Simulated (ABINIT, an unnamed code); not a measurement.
# GeS (Pnma): G0W0 on several meshes in ABINIT, part 2 of 2

Wanted: mesh dependence of G0W0 for GeS (Pnma).

ABINIT 10.8.3; PBE and many-body steps on it, plane waves. Known limits of the many-body steps: not at the basis limit; no spin-orbit coupling; coarse k mesh.

So far. Step 4 (1×4×4): The gap on the mesh goes from 1.13 eV to 1.69 eV, a correction of +0.56 eV. Step 5 (Empty states on the mesh, 1×2×2 mesh, 211 bands): On this mesh the gap is 1.131 eV.

**7. 1×2×2**

This step: G0W0 on PBE, plane waves, norm-conserving pseudopotentials.

Input file run.abi:

```
acell 3*1.0 Angstrom
rprim 
  10.481000000000 0.000000000000 0.000000000000
  0.000000000000 3.646000000000 0.000000000000
  0.000000000000 0.000000000000 4.299000000000
ntypat 2
znucl 32 16
natom 8
typat 1 1 1 1 2 2 2 2
xred 
  0.122100000000 0.250000000000 0.127700000000
  0.377900000000 0.750000000000 0.627700000000
  0.622100000000 0.250000000000 0.372300000000
  0.877900000000 0.750000000000 0.872300000000
  0.849500000000 0.250000000000 0.502300000000
  0.650500000000 0.750000000000 0.002300000000
  0.349500000000 0.250000000000 0.997700000000
  0.150500000000 0.750000000000 0.497700000000
pp_dirpath "pseudos"
pseudos "Ge.upf, S.upf"
ecut 56
ngkpt 1 2 2
nshiftk 1
shiftk 0 0 0
kptopt 1
chksymbreak 0
istwfk *1
occopt 1
irdwfk 1
optdriver 4
nband 193
gwcalctyp 0
ecutsigx 56
symsigma 1
nkptgw 1
kptgw 
  0.0000000000 0.0000000000 0.0000000000
bdgw 
  55 58
ecuteps 5.2
irdscr 1
ppmodel 1
indata_prefix "in"
outdata_prefix "out"
tmpdata_prefix "tmp"
```

Run with:

```
$ OMP_NUM_THREADS=1 mpirun -n 16 abinit run.abi > log
```

Numbers of over 12 decimals in the logs are rounded to 6 here.

The program printed:

```text
.Version 10.8.3 of ABINIT. v10.8.2 released Aug 2026.

 Symmetries : space group Pn m a (# 62); Bravais oP (primitive ortho.)
[... echo of the input left out ...]
== DATASET  1 ==================================================================
-   mpi_nproc: 16, omp_nthreads: 1 (-1 if OMP is not activated)

--- !DatasetInfo
iteration_state: {dtset: 1, }
dimensions: {natom: 8, nkpt: 4, mband: 193, nsppol: 1, nspinor: 1, nspden: 1, mpw: 22228, }
cutoff_energies: {ecut:  56.0, pawecutdg:  -1.0, }
electrons: {nelect:   1.12000000E+02, charge:   0.00000000E+00, occopt:   1.00000000E+00, tsmear:   1.00000000E-02, }

 SIGMA: Calculation of the GW corrections

 Based on a program developped by R.W. Godby, V. Olevano, G. Onida, and L. Reining.
 Incorporated in ABINIT by V. Olevano, G.-M. Rignanese, and M. Torrent.
.Using double precision arithmetic ; gwpc =  8

[... cell and pseudopotentials left out ...]
--------------------------------------------------------------------------------

 ==== K-mesh for the wavefunctions ====
 Number of points in the irreducible wedge :     4
[... list of points left out ...]
 Together with  8 symmetry operations and time-reversal symmetry
 yields     4 points in the full Brillouin Zone.

 ==== Q-mesh for screening function ====
 Number of points in the irreducible wedge :     4
[... list of points left out ...]
 Together with  8 symmetry operations and time-reversal symmetry
 yields     4 points in the full Brillouin Zone.

 vcoul_init : cutoff-mode = AUXILIARY_FUNCTION
 q-points for optical limit:   1
     1)      0.000010    0.000020    0.000030
 setmesh: FFT mesh size selected  =   144x   50x   60
          total number of points  =       432000

 Number of electrons calculated from density =  112.0000; Expected =  112.0000
[...]
number of k-points in IBZ                           4
 number of q-points in IBZ                           4
 number of symmetry operations                       8
 number of k-points in BZ                            4
 number of q-points in BZ                            4
 number of frequencies for dSigma/dE                 9
 frequency step for dSigma/dE [eV]                0.25
 number of omega for Sigma on real axis              0
 max omega for Sigma on real axis  [eV]           0.00
 zcut for avoiding poles [eV]                     0.10

 EPSILON^-1 parameters (SCR file):
 dimension of the eps^-1 matrix on file            635
 dimension of the eps^-1 matrix used               635
 number of plane-waves for wavefunctions         22179
 number of bands                                   193
 number of q-points in IBZ                           4
 number of frequencies                               2
 number of real frequencies                          1
 number of imag frequencies                          1

 matrix elements of self-energy operator (all in [eV])

 Perturbative Calculation

--- !SelfEnergy_ee
iteration_state: {dtset: 1, }
kpoint     : [   0.000,    0.000,    0.000, ]
spin       : 1
KS_gap     :    1.131
QP_gap     :    1.618
Delta_QP_KS:    0.487
data: !SigmaeeData |
     Band     E0 <VxcDFT>   SigX SigC(E0)      Z dSigC/dE  Sig(E)    E-E0       E
       55   4.583 -12.827 -15.429   2.237   0.768  -0.303 -13.107  -0.279   4.304
       56   5.423 -13.497 -15.640   1.923   0.769  -0.301 -13.666  -0.169   5.254
       57   6.554 -11.373  -7.282  -3.688   0.790  -0.266 -11.055   0.318   6.872
       58   8.008 -11.091  -6.671  -4.059   0.785  -0.274 -10.808   0.284   8.291

== END DATASET(S) ==============================================================
================================================================================

 -outvars: echo values of variables after computation  --------
           etotal      0.0000000000E+00
            nband         193
             nkpt           4
          spgroup          62
 [... the other variables as echoed above ...]

 Calculation completed.
```

16 MPI ranks of Arm Neoverse V1, shared host.

This step gave:

| Property | Result |
| --- | --- |
| G0W0 gap on the points computed | 1.618 eV |
| starting gap on the mesh | 1.131 eV |
| k of the valence top | 0, 0, 0 |
| k of the conduction bottom | 0, 0, 0 |
| Z at the valence top | 0.769 |
| Z at the conduction bottom | 0.79 |
| least direct G0W0 gap on the computed points | 1.618 eV |

Against G0W0 in ABINIT (1×4×4 mesh, 193 bands, screening to 141.5 eV, Godby-Needs plasmon pole), the gap moves by −0.073 eV.

**8. Empty states on the mesh, 2×4×4 mesh, 211 bands**

This step: DFT, PBE, plane waves, norm-conserving pseudopotentials.

Edit run.abi of step 7 so:

```diff
@@ -21,3 +21,3 @@
 ecut 56
-ngkpt 1 2 2
+ngkpt 2 4 4
 nshiftk 1
@@ -26,18 +26,10 @@
 chksymbreak 0
+iscf -2
+irdden 1
 istwfk *1
-occopt 1
-irdwfk 1
-optdriver 4
-nband 193
-gwcalctyp 0
-ecutsigx 56
-symsigma 1
-nkptgw 1
-kptgw 
-  0.0000000000 0.0000000000 0.0000000000
-bdgw 
-  55 58
-ecuteps 5.2
-irdscr 1
-ppmodel 1
+nband 211
+nbdbuf 18
+tolwfr 1e-09
+nstep 60
+prtvol 0
 indata_prefix "in"
```

The program printed:

```text
.Version 10.8.3 of ABINIT. v10.8.2 released Aug 2026.

 Symmetries : space group Pn m a (# 62); Bravais oP (primitive ortho.)
[... echo of the input left out ...]
== DATASET  1 ==================================================================
-   mpi_nproc: 16, omp_nthreads: 1 (-1 if OMP is not activated)
-    --> not optimal distribution: autoparal keyword recommended in input file <--

--- !DatasetInfo
iteration_state: {dtset: 1, }
dimensions: {natom: 8, nkpt: 18, mband: 211, nsppol: 1, nspinor: 1, nspden: 1, mpw: 22228, }
cutoff_energies: {ecut:  56.0, pawecutdg:  -1.0, }
[...]
1.79426    1.79918    1.79975    1.80034    1.80433    1.82068    1.82261    1.82323
   1.84026    1.84564    1.84678    1.87043    1.87094    1.87212    1.87876    1.89245
   1.89582    1.89979    1.90712
 prteigrs : prtvol=0 or 1, do not print more k-points.

== END DATASET(S) ==============================================================
================================================================================

 -outvars: echo values of variables after computation  --------
            nband         211
             nkpt          18
          spgroup          62
 [... the other variables as echoed above ...]

 Calculation completed.
```

Hardware: 16 MPI ranks.

This step gave:

* gap: 1.131 eV
* k of the valence top: 0, 0, 0
* k of the conduction bottom: 0, 0, 0
* least direct gap: 1.131 eV
* k points computed: 18
* lowest point of the top converged band, above the valence top: 42.83 eV

On this mesh the gap is 1.131 eV.

**9. Screening, 2×4×4 mesh, 193 bands, screening to 141.5 eV**

This step: RPA screening on PBE, plane waves, norm-conserving pseudopotentials.

Edit run.abi of step 8 so:

```diff
@@ -26,10 +26,11 @@
 chksymbreak 0
-iscf -2
-irdden 1
 istwfk *1
-nband 211
-nbdbuf 18
-tolwfr 1e-09
-nstep 60
-prtvol 0
+occopt 1
+irdwfk 1
+optdriver 3
+nband 193
+ecuteps 5.2
+inclvkb 2
+awtr 1
+symchi 1
 indata_prefix "in"
@@ -37 +38,2 @@
 tmpdata_prefix "tmp"
+gwmem 10
```

The program printed:

```text
.Version 10.8.3 of ABINIT. v10.8.2 released Aug 2026.

 Symmetries : space group Pn m a (# 62); Bravais oP (primitive ortho.)
[... echo of the input left out ...]
== DATASET  1 ==================================================================
-   mpi_nproc: 16, omp_nthreads: 1 (-1 if OMP is not activated)

--- !DatasetInfo
iteration_state: {dtset: 1, }
dimensions: {natom: 8, nkpt: 18, mband: 193, nsppol: 1, nspinor: 1, nspden: 1, mpw: 22228, }
cutoff_energies: {ecut:  56.0, pawecutdg:  -1.0, }
[...]
--------------------------------------------------------------------------------
[... chi0 elements left out ...]
 For q-point:  0.000010 0.000020 0.000030
  dielectric constant =  11.2599
  dielectric constant without local fields =  13.0104

  Average fulfillment of the sum rule on Im[epsilon] for q-point    1 :     33.97  [%]
[... wings left out ...]
  q-point number  2        q = ( 0.500000, 0.000000, 0.000000) [r.l.u.]
--------------------------------------------------------------------------------
[... chi0 elements left out ...]
  Average fulfillment of the sum rule on Im[epsilon] for q-point    2 :     37.38  [%]

 [... 16 further q-points ...]
```

Hardware: 16 MPI ranks.

This step gave:

| Item | Value |
| --- | --- |
| ε∞ with local fields, on this mesh, along the program's q direction | 11.26 |
| the same without local fields | 13.01 |
| plasma frequency | 30.66 eV |
| plane waves in the screening matrix | 635 |

**10. 2×4×4**

This step: G0W0 on PBE, plane waves, norm-conserving pseudopotentials.

Edit run.abi of step 9 so:

```diff
@@ -29,8 +29,15 @@
 irdwfk 1
-optdriver 3
+optdriver 4
 nband 193
+gwcalctyp 0
+ecutsigx 56
+symsigma 1
+nkptgw 1
+kptgw 
+  0.0000000000 0.0000000000 0.0000000000
+bdgw 
+  55 58
 ecuteps 5.2
-inclvkb 2
-awtr 1
-symchi 1
+irdscr 1
+ppmodel 1
 indata_prefix "in"
```

The program printed:

```text
.Version 10.8.3 of ABINIT. v10.8.2 released Aug 2026.

 Symmetries : space group Pn m a (# 62); Bravais oP (primitive ortho.)
[... echo of the input left out ...]
== DATASET  1 ==================================================================
-   mpi_nproc: 16, omp_nthreads: 1 (-1 if OMP is not activated)

--- !DatasetInfo
iteration_state: {dtset: 1, }
dimensions: {natom: 8, nkpt: 18, mband: 193, nsppol: 1, nspinor: 1, nspden: 1, mpw: 22228, }
cutoff_energies: {ecut:  56.0, pawecutdg:  -1.0, }
[...]
56   5.423 -13.477 -14.988   1.411   0.778  -0.286 -13.555  -0.078   5.345
       57   6.554 -11.402  -7.770  -3.097   0.800  -0.250 -10.974   0.428   6.982
       58   8.008 -11.104  -6.940  -3.618   0.796  -0.255 -10.669   0.435   8.443

== END DATASET(S) ==============================================================
================================================================================

 -outvars: echo values of variables after computation  --------
           etotal      0.0000000000E+00
            nband         193
             nkpt          18
          spgroup          62
 [... the other variables as echoed above ...]

 Calculation completed.
```

The job ended (16 MPI ranks).

Numbers from this step:

```yaml
g0w0_gap_on_the_points_computed: 1.637 eV
starting_gap_on_the_mesh: 1.131 eV
k_of_the_valence_top: 0, 0, 0
k_of_the_conduction_bottom: 0, 0, 0
least_direct_g0w0_gap_on_the_computed_points: 1.637 eV
```

Against G0W0 in ABINIT (1×4×4 mesh, 193 bands, screening to 141.5 eV, Godby-Needs plasmon pole), the gap moves by −0.054 eV.

**11. Side by side**

```
  run   mesh  bands  screening cutoff (eV)  DFT gap (eV)  gap on the mesh (eV)  direct (eV)  ε∞ used
1×4×4  1×4×4    193                  141.5         1.131                 1.691        1.691    11.82
1×2×2  1×2×2    193                  141.5         1.131                 1.618        1.618    12.89
2×4×4  2×4×4    193                  141.5         1.131                 1.637        1.637    11.26
```

**12. What came out**

```json
{
 "1×4×4": "1.691 eV",
 "1×2×2": "1.618 eV",
 "2×4×4": "1.637 eV",
 "known limits": "not at the basis limit; no spin-orbit coupling; coarse k mesh"
}
```

In words: 1×2×2: −0.073 eV against 1×4×4. 2×4×4: −0.054 eV against 1×4×4. Bands and cutoff are finite, so the gap is not at the basis limit. The miss can reach some tenths of an eV and take either sign; the mesh is an error of its own. In the G0W0 runs levels were corrected at 1 k point alone, so a gap called «on the mesh» is the least over those, and an edge elsewhere would be missed. The 1×4×4 mesh is coarse for this cell, which bears on the long-range parts of exchange and screening. The many-body steps are scalar-relativistic: spin-orbit coupling is not in them.

[Paths, hosts, dates, memory and timing lines, banners, echoed tables and standing remarks are left out of the program output.]

[Logs are printed without paths, hosts, clocks, repeated set-up lines and the standing remarks that a program may print on its own settings, such as how far it seeks lower states.]

[Runs of the session that timed out or met a known fault of the program may be left out.]

[Hosts, paths, dates, database ids (printed as entryN), source tags and the programs' standing remarks are cut or masked in the printed files.]

[G0W0 gaps are taken among the corrected bands and points alone; a level outside them can change the order at an edge.]

[Where the unnamed code stands beside ABINIT at settings called matched, ABINIT's density can come from a denser mesh and the files from another edition; pairs whose starting gaps differed by over 0.03 eV were left out, so agreement reads better than it is.]
